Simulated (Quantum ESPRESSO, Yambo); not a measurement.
# Excitons of NaHO (R3m): kernels and approximations, part 3 of 3

Wanted: excitons and ε₂ of NaHO (R3m), with cost.

Quantum ESPRESSO 7.5 and Yambo 5.3.0; PBEsol and many-body steps on it, plane waves. Known limits of the many-body steps: not at the basis limit; coarse k mesh; bindings not settled in the k mesh.

So far. Step 10 (Finite momentum (q 3)): The lowest state lies at 4.703 eV.

### Step 11. RPA with local fields (no direct term)

Level of this step: Bethe-Salpeter equation on PBEsol with a scissors shift, plane waves, norm-conserving pseudopotentials (Yambo).

Input file bse9.in:

```
optics
bss
bse
em1s
dipoles
rim_cut
RandQpts= 1000000
RandGvec= 1 RL
Chimod= "HARTREE"
BSKmod= "HARTREE"
BSEmod= "resonant"
BSSmod= "h"
BSENGexx= 30 Ry
BSENGBlk= 6 Ry
% BSEQptR
 1 | 1 |
%
% BSEBands
 6 | 12 |
%
% BEnRange
 0 | 11 | eV
%
% BDmRange
 0.1 | 0.1 | eV
%
BEnSteps= 111
% BLongDir
 1 | 0 | 0 |
%
% BndsRnXs
 1 | 41 |
%
NGsBlkXs= 6 Ry
% LongDrXs
 1 | 1 | 1 |
%
% KfnQP_E
 2.722 | 1.0 | 1.0 |
%
BSHayTrs= -0.02
```

Run with:

```console
OMP_NUM_THREADS=1 mpirun -n 4 yambo -F bse9.in -J bse9,bse3_W -C bse9 > bse9.log
```

The program printed:

```text
 Yambo, version 5.3.0

 [02] CORE Variables Setup
 =========================

  [... cell, symmetries and grids as in the set-up ...]

  [02.05] Energies & Occupations
  ==============================

  [X] === General ===
  [X] Electronic Temperature                        :  0.000000  0.000000 [eV K]
  [X] Bosonic    Temperature                        :  0.000000  0.000000 [eV K]
  [X] Finite Temperature mode                       : no
  [X] El. density                                   :  0.50063E+24 [cm-3]
[...]
[BSE] Exchange components :   609

   [08.01.06] Main kernel loop
   ===========================

  [08.02] BSE solver(s) @q1
  =========================

  [08.03] Haydock Solver in the optics basis @q1 using the hermitian scheme
  =========================================================================

  Accuracy (requested)      : -0.020000 [o/o]

  [WARNING] [EPS_extend] Possible inaccuracy in the EPS prolungation

  [WARNING] [EPS_extend] Possible inaccuracy in the EPS prolungation

  [WARNING] [EPS_extend] Possible inaccuracy in the EPS prolungation

  [WARNING] [EPS_extend] Possible inaccuracy in the EPS prolungation
  Iterations                :   41

 [11] Game Over & Game summary
```

Numbers from this step:

- transitions in the window: 768
- direct gap of the transition levels: 5.921 eV

The ε₂ has structure finer than the step of the table below, so its rows give means over 0.25 eV, whole bins alone (the curve runs from 0 to 11 eV). Peaks (eV: height): BSE 5.900: 2.26, 7.600: 3.72, 8.700: 2.23, 9.100: 1.97, 9.500: 1.86, 10.500: 3.89; no electron-hole interaction 5.900: 2.68, 7.600: 4.13, 8.600: 2.39, 9.100: 1.90, 9.400: 1.58, 10.400: 4.31.

Field along x; broadening 0.1 eV; transition window only. Limits: finite bands, cutoff and mesh; coarse k mesh. ε₂ against photon energy; means over each step:

| photon energy (eV) | BSE | no electron-hole interaction |
| --- | --- | --- |
| 0.25 | 0.00470 | 0.00498 |
| 0.50 | 0.00497 | 0.00528 |
| 0.75 | 0.00527 | 0.00561 |
| 1.00 | 0.00561 | 0.00597 |
| 1.25 | 0.00598 | 0.00638 |
| 1.50 | 0.00639 | 0.00683 |
| 1.75 | 0.00686 | 0.00735 |
| 2.00 | 0.00739 | 0.00793 |
| 2.25 | 0.00800 | 0.00860 |
| 2.50 | 0.00870 | 0.00937 |
| 2.75 | 0.00952 | 0.0103 |
| 3.00 | 0.0105 | 0.0114 |
| 3.25 | 0.0117 | 0.0127 |
| 3.50 | 0.0131 | 0.0143 |
| 3.75 | 0.0149 | 0.0163 |
| 4.00 | 0.0173 | 0.0190 |
| 4.25 | 0.0205 | 0.0226 |
| 4.50 | 0.0252 | 0.0279 |
| 4.75 | 0.0325 | 0.0363 |
| 5.00 | 0.0456 | 0.0513 |
| 5.25 | 0.0740 | 0.0844 |
| 5.50 | 0.167 | 0.196 |
| 5.75 | 0.835 | 1.02 |
| 6.00 | 1.53 | 1.62 |
| 6.25 | 0.331 | 0.336 |
| 6.50 | 0.137 | 0.150 |
| 6.75 | 0.118 | 0.137 |
| 7.00 | 0.161 | 0.200 |
| 7.25 | 0.382 | 0.532 |
| 7.50 | 1.97 | 2.58 |
| 7.75 | 1.64 | 1.61 |
| 8.00 | 0.431 | 0.494 |
| 8.25 | 0.641 | 1.03 |
| 8.50 | 1.66 | 2.27 |
| 8.75 | 1.98 | 1.95 |
| 9.00 | 1.57 | 1.39 |
| 9.25 | 1.47 | 1.33 |
| 9.50 | 1.44 | 1.15 |
| 9.75 | 0.493 | 0.426 |
| 10.00 | 0.463 | 0.552 |
| 10.25 | 1.59 | 2.34 |
| 10.50 | 3.27 | 2.75 |
| 10.75 | 1.41 | 0.871 |

### Step 12. Negative scissors

Input file bse10.in:

```
optics
bss
bse
em1s
dipoles
rim_cut
RandQpts= 1000000
RandGvec= 1 RL
Chimod= "HARTREE"
BSKmod= "SEX"
BSEmod= "resonant"
BSSmod= "d"
BSENGexx= 30 Ry
BSENGBlk= 6 Ry
% BSEQptR
 1 | 1 |
%
% BSEBands
 7 | 12 |
%
% BEnRange
 0 | 9 | eV
%
% BDmRange
 0.1 | 0.1 | eV
%
BEnSteps= 181
% BLongDir
 1 | 0 | 0 |
%
% BndsRnXs
 1 | 41 |
%
NGsBlkXs= 6 Ry
% LongDrXs
 1 | 1 | 1 |
%
% KfnQP_E
 -3.0 | 1.0 | 1.0 |
%
WRbsWF
```

Run with:

```console
OMP_NUM_THREADS=1 mpirun -n 4 yambo -F bse10.in -J bse10,bse3_W -C bse10 > bse10.log
```

The program printed:

```text
 Yambo, version 5.3.0

 [02] CORE Variables Setup
 =========================

  [... cell, symmetries and grids as in the set-up ...]

  [02.05] Energies & Occupations
  ==============================

  [X] === General ===
  [X] Electronic Temperature                        :  0.000000  0.000000 [eV K]
  [X] Bosonic    Temperature                        :  0.000000  0.000000 [eV K]
  [X] Finite Temperature mode                       : no
  [X] El. density                                   :  0.50063E+24 [cm-3]
  [X] Fermi Level                                   :  1.599385 [eV]

  [X] === Gaps and Widths ===
  [X] Conduction Band Min                           :  3.199071 [eV]
  [X] Valence Band Max                              :  0.000000 [eV]
  [X] Filled Bands                                  :   8
  [X] Empty Bands                                   :    9   80
  [X] Direct Gap                                    :  3.199071 [eV]
  [X] Direct Gap localized at k                     :  1
  [X] Indirect Gap                                  :  3.199071 [eV]
  [X] Indirect Gap between kpts                     :  1  1
  [X] Last valence band width                       :  0.865813 [eV]
  [X] 1st conduction band width                     :  4.942712 [eV]

 [03] Transferred momenta grid and indexing
 ==========================================

 IBZ Q-points                                      :  13
 BZ  Q-points                                      :   64

 K/Q-points units:
 rlu = crystal or reduced units; cc = cartesian coordinates; iku = interal k-units

 Q [ 1]         [rlu]:  0.000000  0.000000  0.000000
 Q [ 2]         [rlu]:  0.16057E-16  0.21796E-17  0.25000
 Q [ 3]         [rlu]:  0.54279E-16  0.82034E-16 -0.50000
[...]

 [11] Game Over & Game summary
[key lines of the parts left out:]
```

The run ended normally, though the input holds a fault or crude settings.

The fault put into this input: negative scissors.

### Step 13. Empty states on the mesh, 6×6×6 mesh, 26 bands

This step: Quantum ESPRESSO 7.5; DFT, PBEsol, plane waves, norm-conserving pseudopotentials.

Input file pw.in:

```
&control
  calculation = 'nscf'
  prefix = 'x'
  outdir = 'o'
  pseudo_dir = 'pseudo'
/
&system
  ibrav = 0
  nat = 3
  ntyp = 3
  ecutwfc = 76.0
  nbnd = 26
  force_symmorphic = .true.
/
&electrons
  conv_thr = 1e-9
  electron_maxstep = 80
  diago_full_acc = .true.
  diago_thr_init = 5e-6
/
ATOMIC_SPECIES
  Na 22.99 Na.upf
  H 1.008 H.upf
  O 15.999 O.upf
CELL_PARAMETERS angstrom
  1.9056533842 1.1002294943 2.5405123348
  -1.9056533842 1.1002294943 2.5405123348
  -0.0000000000 -2.2004589887 2.5405123348
ATOMIC_POSITIONS crystal
  Na 0.0140300000 0.0140300000 0.0140300000
  H 0.6133060000 0.6133060000 0.6133060000
  O 0.4858690000 0.4858690000 0.4858690000
K_POINTS automatic
  6 6 6 0 0 0
```

Run with:

```console
OMP_NUM_THREADS=1 mpirun -n 4 pw.x -nk 4 -in pw.in > pw.out
```

The program printed:

```text
[banner, memory and clock lines left out]
Program PWSCF v.7.5 starts

     Atomic positions and unit cell read from directory:
     o/x.save/

     Message from routine setup:
     using ibrav=0 with symmetry is DISCOURAGED, use correct ibrav instead

     G-vector sticks info

     bravais-lattice index     =            0
     lattice parameter (alat)  =       6.3513  a.u.
     unit-cell volume          =     215.6733 (a.u.)^3
     number of atoms/cell      =            3
     number of atomic types    =            3
     number of electrons       =        16.00
[...]
21.8494  25.1761  28.0986  28.0986  28.3274  31.4812  37.0259  37.0259
    37.5339  39.5389

          k = 0.0000-0.1697 0.0735 (  2409 PWs)   bands (ev):

[...]
37.7403  42.6851

          k = 0.0000-0.3394 0.1470 (  2416 PWs)   bands (ev):

[...]
7.1174  11.3723  15.3474  16.2198  18.4508  19.5259  20.9372  22.8660
    23.6803  25.8177  27.3991  27.8947  29.3225  33.7380  33.9834  36.6386
    38.3990  40.2275

          k = 0.0000 0.5091-0.2205 (  2408 PWs)   bands (ev):

     [... further k-points ...]

     highest occupied, lowest unoccupied level (ev):     1.5994    4.7985

     XML data file, pseudopotentials, collected wavefunctions
```

The job ended after 3 s (4 MPI ranks; peak memory 0.2 GiB).

Numbers from this step:

| Item | Value |
| --- | --- |
| gap | 3.199 eV |
| k of the valence top | 0, 0, 0 |
| k of the conduction bottom | 0, 0, 0 |
| least direct gap | 3.199 eV |
| k points computed | 32 |
| lowest point of the top converged band, above the valence top | 35.55 eV |

On this mesh the gap is 3.199 eV.

### Step 14. Conversion and set-up

This step: Yambo 5.3.0; conversion and set-up on PBEsol, plane waves, norm-conserving pseudopotentials.

Run with:

```console
(cd o/x.save; p2y > p2y.log; mv SAVE ../..); yambo > setup.log
```

The program printed:

```text
 Yambo, version 5.3.0

 [02] CORE Variables Setup
 =========================

  [02.01] Unit cells
  ==================

  Cell kind             :  Unknown
  Atoms in the cell     :  Na  H  O
  number of Na atoms    :  1
  number of H  atoms    :  1
  number of O  atoms    :  1

  List of atomic masses
  Mass of Na    :  22.99000
  Mass of H     :  1.008000
  Mass of O     :  15.99900

  List of atomic coordinates    : [cc]
  Na1       : -0.29369E-17 -0.26513E-11  0.20207      order 1
  H1       : -0.21282E-16 -0.11590E-09   8.8332      order 2
[...]
Q [ 1]         [rlu]:  0.000000  0.000000  0.000000
 Q [ 2]         [rlu]:  0.14679E-16  0.14679E-16  0.16667
 Q [ 3]         [rlu]:  0.15481E-16  0.15481E-16  0.33333
[...]
Q [ 8]         [rlu]: -0.32483E-16  0.16667     -0.33333
 Q [ 9]         [rlu]: -0.38328E-16  0.16667     -0.16667
 Q [10]         [rlu]: -0.66705E-16  0.33333      0.33333
     [... 20 further rows ...]
 Q [31]         [rlu]:  0.333333  0.500000  0.666667
 Q [32]         [rlu]: -0.500000 -0.500000 -0.500000

  [03.01] X indexes
  =================

   [03.01.01] Sigma indexes
   ========================

 [06] Game Over & Game summary
```

### Step 15. k mesh (6×6×6)

This step: Bethe-Salpeter equation on PBEsol with a scissors shift, plane waves, norm-conserving pseudopotentials.

Input file bse12.in:

```
optics
bss
bse
em1s
dipoles
rim_cut
RandQpts= 1000000
RandGvec= 1 RL
Chimod= "HARTREE"
BSKmod= "SEX"
BSEmod= "resonant"
BSSmod= "h"
BSENGexx= 30 Ry
BSENGBlk= 4 Ry
% BSEQptR
 1 | 1 |
%
% BSEBands
 7 | 12 |
%
% BEnRange
 0 | 9 | eV
%
% BDmRange
 0.1 | 0.1 | eV
%
BEnSteps= 181
% BLongDir
 1 | 0 | 0 |
%
% BndsRnXs
 1 | 26 |
%
NGsBlkXs= 4 Ry
% LongDrXs
 1 | 1 | 1 |
%
% KfnQP_E
 2.722 | 1.0 | 1.0 |
%
BSHayTrs= -0.02
```

Run with:

```console
OMP_NUM_THREADS=1 mpirun -n 4 yambo -F bse12.in -J bse12 -C bse12 > bse12.log
```

The program printed:

```text
 Yambo, version 5.3.0

 [02] CORE Variables Setup
 =========================

  [... cell, symmetries and grids as in the set-up ...]

  [02.05] Energies & Occupations
  ==============================

  [X] === General ===
  [X] Electronic Temperature                        :  0.000000  0.000000 [eV K]
  [X] Bosonic    Temperature                        :  0.000000  0.000000 [eV K]
  [X] Finite Temperature mode                       : no
  [X] El. density                                   :  0.50063E+24 [cm-3]
[...]
============================

   [08.01.07] Haydock Solver in the optics basis @q1 using the hermitian scheme
   ============================================================================

   Accuracy (requested)      : -0.020000 [o/o]

   [WARNING] [EPS_extend] Possible inaccuracy in the EPS prolungation

   [WARNING] [EPS_extend] Possible inaccuracy in the EPS prolungation

   [WARNING] [EPS_extend] Possible inaccuracy in the EPS prolungation

[...]
[WARNING] [EPS_extend] Possible inaccuracy in the EPS prolungation

   [WARNING] [EPS_extend] Possible inaccuracy in the EPS prolungation
   Iterations                :   90

 [11] Game Over & Game summary
```

This step gave:

| Quantity | Value |
| --- | --- |
| transitions in the window | 1728 |
| direct gap of the transition levels | 5.921 eV |

The window of bands is narrower than in the first exciton run, so this row is not like for like with it.

### Step 16. The runs together

| run | mesh | transitions | broadening (eV) | direct gap (eV) | lowest state (eV) | binding (eV) | mesh cell's term (eV) | tallest peak (eV) | height |
| --- | --- | --- | --- | --- | --- | --- | --- | --- | --- |
| excitons | 4×4×4 | 768 | 0.1 | 5.921 | 4.618 | 1.303 | 1.342 | 6.00 | 8.41 |
| levels from G0W0 | 4×4×4 | 512 | 0.1 | 5.921 | 4.647 | 1.274 | 1.342 | 6.25 | 8.45 |
| triplet (no exchange term) | 4×4×4 | 512 | 0.1 | 5.921 | 4.496 | 1.425 | 1.342 | - | - |
| beyond Tamm-Dancoff | 4×4×4 | 512 | 0.1 | 5.921 | 4.613 | 1.308 | 1.342 | 6.00 | 7.68 |
| finite momentum (q 2) | 4×4×4 | 512 | 0.1 | - | 4.662 | - | - | 5.35 | 4.57 |
| finite momentum (q 3) | 4×4×4 | 512 | 0.1 | - | 4.703 | - | - | 8.15 | 1.48 |
| RPA with local fields (no direct term) | 4×4×4 | 768 | 0.1 | 5.921 | - | - | - | 10.50 | 3.89 |
| k mesh (6×6×6) | 6×6×6 | 1728 | 0.1 | 5.921 | - | - | - | 4.90 | 7.63 |

### Step 17. Outcome

- excitons: lowest state 4.618 eV (not settled in the k mesh)
- levels from G0W0: lowest state 4.647 eV (not settled in the k mesh)
- triplet (no exchange term): lowest state 4.496 eV (not settled in the k mesh)
- beyond Tamm-Dancoff: lowest state 4.613 eV (not settled in the k mesh)
- finite momentum (q 2): lowest state 4.662 eV (not settled in the k mesh)
- finite momentum (q 3): lowest state 4.703 eV (not settled in the k mesh)
- RPA with local fields (no direct term): tallest peak 10.5 eV
- k mesh (6×6×6): tallest peak 4.9 eV

On the 4×4×4 mesh the lowest exciton lies at 4.618 eV, 1.303 eV below the direct gap; one cell of the mesh carries a screened Coulomb term of 1.34 eV by a cubic estimate, rough for this lattice, so this binding is not shown settled. Levels from G0W0, against «excitons (4×4×4)»: the lowest state moves by +0.029 eV (keys changed: BSEBands, KfnQP_E, BEnRange, BEnSteps and the band window). Triplet (no exchange term), against «excitons (4×4×4)»: the lowest state moves by −0.122 eV (keys changed: BSEBands, BSENGexx, BEnRange, BEnSteps and the band window). Triplets are dark. Beyond Tamm-Dancoff, against «excitons (4×4×4)»: the lowest state stays within 0.01 eV (keys changed: BSEBands, BSEmod, BEnRange, BEnSteps and the band window). Finite momentum (q 2), against «excitons (4×4×4)»: the lowest state moves by +0.044 eV (keys changed: BSEBands, BSEQptR, BEnRange, BEnSteps and the band window). Finite momentum (q 3), against «excitons (4×4×4)»: the lowest state moves by +0.085 eV (keys changed: BSEBands, BSEQptR, BEnRange, BEnSteps and the band window). RPA with local fields (no direct term), against «excitons (4×4×4)»: the tallest peak goes from 6.00 eV to 10.50 eV (keys changed: BSKmod, BSSmod and BSHayTrs). k mesh (6×6×6), against «excitons (4×4×4)»: the tallest peak goes from 6.00 eV to 4.90 eV (keys changed: BndsRnXs, NGsBlkXs, BSEBands, BSENGBlk, BSSmod, BEnRange, BEnSteps, BSHayTrs, the mesh and the band window). A rigid shift treats all transitions alike. In the G0W0 table the openings from the upper filled bands to the empty bands at the same k run from +2.72 to +3.73 eV (median +3.31), where the shift is +2.72 eV, so peaks stand off by such differences. Lines within a few meV of each other can be one level split by numerical noise, or distinct levels. Screening is static and electronic alone, and only transitions inside the band window count. The 4×4×4 mesh is coarse for this cell, which bears on the long-range parts of exchange and screening.

[Paths, hosts, dates, memory and timing lines, banners, echoed tables and standing remarks are left out of the program output.]

[Logs are printed without paths, hosts, clocks, repeated set-up lines and the standing remarks that a program may print on its own settings, such as how far it seeks lower states.]

[Runs of the session that timed out or met a known fault of the program may be left out.]

[Hosts, paths, dates, database ids (printed as entryN), source tags and the programs' standing remarks are cut or masked in the printed files.]
